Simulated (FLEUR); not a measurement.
Computed results, one entry a study.

## GdZn: which magnetic order is lowest

The structure is cubic, space group Pm-3m (No. 221). Conventional cell: a = 3.618 Å, b = 3.618 Å, c = 3.618 Å, α = 90.00°, β = 90.00°, γ = 90.00°. Nearest to Gd lie 8 Zn at 3.13 Å. Nearest to Zn lie 8 Gd at 3.13 Å. Farther neighbours are not listed.

```
Gd Zn
1.0
     3.61800    0.00000    0.00000
     0.00000    3.61800    0.00000
     0.00000    0.00000    3.61800
Gd Zn
1 1
Direct
  0.00000 0.00000 0.00000
  0.50000 0.50000 0.50000
```

```yaml
method: PBE with U = 6 eV on Gd f; all-electron FLAPW, Dirac cores, scalar-relativistic bands
program: FLEUR MaX-R8.1
settings_of_one_run: kmax 3.6 1/bohr, gmax 10.8 1/bohr, muffin tin radii Gd: 2.8, Zn: 2.8 bohr, lmax Gd: [10, 8], Zn: [10, 8], hist occupations, smearing width 0.05 eV, mixer Anderson, mixing 0.05, max iterations 120, stop 0.0001 me/bohr³, collinear spin, 8×8×8 k-mesh, double counting FLL, mesh matched on, seeded occupations whole cubic f orbitals, Hund's first rule, starting moments 7 0 μB
cost: 5 runs, 4.1 min in all on 4 MPI ranks of Intel Xeon Platinum 8488C (Sapphire Rapids), shared host (the runs of this entry)
notes: The database entry behind the starting cell differs from later determinations by our own check (about 0.4 % long). The run is spin-polarised, with a total moment of 7.70 μB a cell. Only 5 starts were tried; other patterns of signs, canted and longer-period orders were not.
lowest_state_found: ferromagnetic (initial ferro +)
largest_site_spin_moment: 7.32 μB
next_finished_state: antiferromagnetic, 30.5 meV a seeded atom higher
spinless_run_over_the_lowest_under_a_u_no_clean_measure_of_the_moments: 12309 meV a seeded atom
```

The lowest state found is ferromagnetic, reached from the start ferro +, with moments up to 7.32 μB. The next finished state costs 31 meV a seeded atom.

[Logs and program files are shortened in this print: banners, set-up blocks, solver, clock and traceback lines can be left out without a mark of their own.]

[Logs are printed without paths, hosts, clocks, repeated set-up lines and the standing remarks that a program may print on its own settings, such as how far it seeks lower states.]

[Hosts, paths, dates, database ids (printed as entryN), source tags and the programs' standing remarks are cut or masked in the printed files.]

[Where a cell is said to come from a database of computed structures, the database is the Materials Project.]
